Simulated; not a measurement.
# The antisite Mo_Na in Na2MoO4 (Fd-3m) at charge +3, part 2 of 2

Aim: the structure, spin and electronic states of Mo_Na in Na2MoO4 (Fd-3m) with charge +3. The model is a cell of 56 host atoms with 1 Na taken out and 1 Mo put in.

Plane-wave PAW DFT, PBEsol; relaxation and single points of a defect supercell at fixed charge in a uniform background.

So far: The starting structure; Relaxation, PBEsol.

## Step 3: Single point on the relaxed structure

Level of this step: plane-wave PAW DFT, PBEsol; single point of a charged defect supercell on the structure relaxed with PBEsol.

The relaxed structure is kept and the sampling changed to a 2×2×2 shifted mesh. This run also reports how far each state near the gap is spread.

The sampling is now a 2×2×2 shifted mesh.

The input, qp3.point/input.yaml:

```yaml
crystal:
  checkpoint: "../qp3.relax_smeared.run"
  host: checkpoint
total_charge: 3
basis:
  ecutwfc: 420
  xc_grid: 2
hamiltonian:
  xc: pbesol
kpoints:
  mp_grid: { grid: [2, 2, 2], shift: [0.5, 0.5, 0.5] }
scf:
  occupations: { method: fermi_dirac, width: 0.01 }
  max_iter: 80
output:
  forces: true
  eigenvalues: true
  charged_corrections:
    epsilon: 2.94
    static_epsilon: 6.43
    defect_position: [0.375, 0.625, 0.875]
  eigenstates: { localisation: true }
  populations: true
checkpoint:
  read: "../qp3.relax_smeared.run"
  write: "../qp3.point.run"
  compress: false
  write_wavefunctions: false
  write_every: 100000
```

Run with:

```bash
$ dft run input.yaml --threads 4 --pin off --max-ram 7536MiB --backend cpu --events-out ev --progress --plain --runs-dir out
```

Numbers of over 12 decimals in the logs are rounded to 6 here.

Output:

```text
[...]
crystal.checkpoint: the structure is that of <dir>, a `relax` run, at its step 6: its result, under pbesol at a charge of 3 e; 56 atoms read, 0 with a starting moment; crystal.structure_sha256 for this input is
[...]
Crystal: 56 atoms, lattice volume = 750.032 Å³
Basis set: ecut = 420 eV, 14771 PW (Γ), exchange–correlation on 128×128×128 points (8 copies of the dense FFT grid, shifted against one another)
Bands: 281, of which v1, the nominal top of the filled ones, is band 225 counted from 1 (224 counted from 0)
Symmetry: 1 space group operations
[...]
k-points: 4 of 8 (time reversal used)
[...]
Stability of the state it starts from, as read at its close in the unpolarized treatment: not read negative (Ritz values of 1 − χ₀K, real part plus size of imaginary part, from 1.8 to 2.0, by its mixing steps under no symmetry)
[...]
iter 1 solved again at ethr=1.13e-6 eV; its pass at ethr=3.10e-3 eV (dr2=5.08e-3 eV) is discarded
[...]
SCF iter  39: F=-84215.368997 eV  HF=-84215.368997 eV  |F-HF|=6.78e-8  |Δ(HF+E_count)|=   2.56e-9  Δρ=3.72e-6  dr2=9.35e-8  ethr=2.22e-11  ⟨swp⟩=3.0  Hψ=2498  notcnv=0
SCF 1 converged in 39 iterations: F = -84215.368997 eV  dr2 = 9.35e-8
[...]
SCF converged after 39 iterations
Free energy (F): -84215.368997 eV
[...]
Internal energy: -84215.335830 eV  (E = F + TS)
E sigma→0 (E₀):  -84215.352413 eV
Entropy (-TS):   -0.033167 eV (-0.592 meV/atom)
Fermi energy:    7.150068 eV
[...]
--- Forces (eV/Å), atoms counted from 1 ---
  atom   1  Na     0.00252248    -0.00134717     0.00197811
  atom   2  Na     0.00305249     0.00433766     0.00326229
  [... 1 atom left out ...]
  atom   4  Na    -0.00452994    -0.00426943    -0.00160610
  [... 1 atom left out ...]
  atom   6  Na     0.00311478    -0.00236945    -0.00336597
  [... 2 atoms left out ...]
  atom   9  Na     0.00180011     0.00193365    -0.00248221
  [... 4 atoms left out ...]
  atom  14  Mo     0.00303989    -0.00388392    -0.00069833
  [... 10 atoms left out ...]
  atom  25  O     -0.01287419     0.01191510    -0.01051806
  [... 4 atoms left out ...]
  atom  30  O      0.00187858    -0.01178759     0.00213556
  [... 3 atoms left out ...]
  atom  34  O      0.00568161    -0.01181917     0.00457864
  [... 9 atoms left out ...]
  atom  44  O     -0.00740403     0.00972435    -0.00319706
  [... 5 atoms left out ...]
  atom  50  O      0.00913429    -0.00910363     0.00803762
  [... 3 atoms left out ...]
  atom  54  O     -0.00139227     0.01213900     0.00029135
  [... 2 atoms left out ...]
  max |Σ_I F_I| component: 4.75e-5 eV/Å
--- Charged-cell corrections in eV (Makov–Payne, q = +3.000 e, ε = 2.940 of the electrons, 6.430 with the ions) ---
[...]
E_corr1          = +6.882750  (monopole, q²α_M/2εL)
  F Makov-Payne    = n/a  (the rows are of the electrons' constant alone; dft place-levels tells what screens the charge)
[...]
--- Band table (eV) ---
[...]
[... further k-points left out ...]
--- Löwdin populations: 56 sites ---
  site symbol       q [e]
     0     Na      8.2465
     1     Na      8.2416
  [... 1 atom left out ...]
     3     Na      8.2415
  [... 1 atom left out ...]
     5     Na      8.2415
  [... 2 atoms left out ...]
     8     Na      8.2416
  [... 4 atoms left out ...]
    13     Mo     12.6194
  [... 10 atoms left out ...]
    24      O      6.6661
  [... 4 atoms left out ...]
    29      O      6.6657
  [... 3 atoms left out ...]
    33      O      6.6658
  [... 9 atoms left out ...]
    43      O      6.6659
  [... 5 atoms left out ...]
    49      O      6.6657
  [... 3 atoms left out ...]
    53      O      6.6657
  [... 2 atoms left out ...]
  spilling = 0.004463 (of n_electrons = 450.000000)
```

The job ended after 1.8 min (4 threads of Arm Neoverse V2, shared host; peak memory 3.8 GiB; 7.1 min of CPU time).

Under PBEsol at a 2×2×2 shifted mesh the largest force component on this structure is 0.02 eV/Å.

From eigenstates.tsv, first k-point; energies on the run's zero. The participation number counts the atoms that a state is spread over, of 56; bands count from 0.

| spin | band | energy (eV) | occupation | participation | largest share on | share |
| --- | --- | --- | --- | --- | --- | --- |
| both | 221 | 4.589 | 2.00 | 8.5 | O52 | 0.18 |
| both | 222 | 4.590 | 2.00 | 8.0 | O38 | 0.18 |
| both | 223 | 4.637 | 2.00 | 7.1 | O31 | 0.16 |
| both | 224 | 7.147 | 1.14 | 2.9 | Mo14 | 0.58 |
| both | 225 | 7.162 | 0.46 | 3.4 | Mo14 | 0.53 |
| both | 226 | 7.167 | 0.31 | 3.4 | Mo14 | 0.53 |
| both | 227 | 8.538 | 0.00 | 13.0 | Mo19 | 0.16 |
| both | 228 | 8.543 | 0.00 | 12.5 | Mo18 | 0.12 |
| both | 229 | 8.739 | 0.00 | 13.0 | Mo19 | 0.16 |
| both | 230 | 8.739 | 0.00 | 15.2 | Mo18 | 0.13 |
| both | 231 | 8.826 | 0.00 | 18.3 | Mo20 | 0.10 |

Löwdin populations of the atoms near the centre, and their excess over far atoms of the same element, which can also hold differences between inequivalent host sites (the log counts sites from 0):

| atom | distance from the centre (Å) | electrons | excess |
| --- | --- | --- | --- |
| Mo14 | 0.01 | 12.619 | 0.246 |
| O54 | 2.02 | 6.666 | 0.020 |
| O50 | 2.02 | 6.666 | 0.020 |
| O44 | 2.02 | 6.666 | 0.020 |
| O34 | 2.03 | 6.666 | 0.020 |
| O25 | 2.03 | 6.666 | 0.020 |
| O30 | 2.03 | 6.666 | 0.020 |
| Na4 | 3.31 | 8.242 | -0.002 |

## Step 4: What came out

- charge: +3
- total moment: none, the run has no spin polarisation
- energy over the lowest state of this charge, uncorrected: 0.50 eV
- energy gained in the first finished relaxation of this state as set up: 6.30 eV, from the randomly displaced start
- largest displacement from the ideal sites: 0.36 Å
- neighbours of Mo14: O 2.02, O 2.02, O 2.02, O 2.02, O 2.03, O 2.03 Å
- move of Mo14 off its site: 0.00 Å
- states at the filling edge: filled in part

At charge +3 the cell relaxes by 6.30 eV from its start (a figure that depends in part on that start) in its first finished relaxation; after the last one (PBEsol) atoms stand up to 0.36 Å from the ideal sites. Another run of this charge, with another spin or start, lies 0.50 eV lower under PBEsol at a 2×2×2 shifted mesh, so this is not the ground state. The energy fell by 6.305 eV from the randomly displaced start; against the sites as typed, O30 ends farthest off, by 0.36 Å, once the mean shift is taken out. Under PBEsol at a 2×2×2 shifted mesh, some levels at the filling edge are filled in part, under a smearing of 0.01 eV. Fixed occupations did not converge here, and a width of 0.01 eV did. Keep in mind: PBEsol makes the gap too small and tends to spread out bound carriers.

[Logs are printed without paths, hosts, clocks, repeated set-up lines and the standing remarks that a program may print on its own settings, such as how far it seeks lower states.]

[Hosts, paths, dates, database ids (printed as entryN), source tags and the programs' standing remarks are cut or masked in the printed files.]

[A defect's name tells the site on which it was built; relaxed atoms can leave that site.]

[For some hosts the program warned that the k-mesh of the response run may be too coarse for force constants and the static dielectric constant; such warnings are not shown here.]
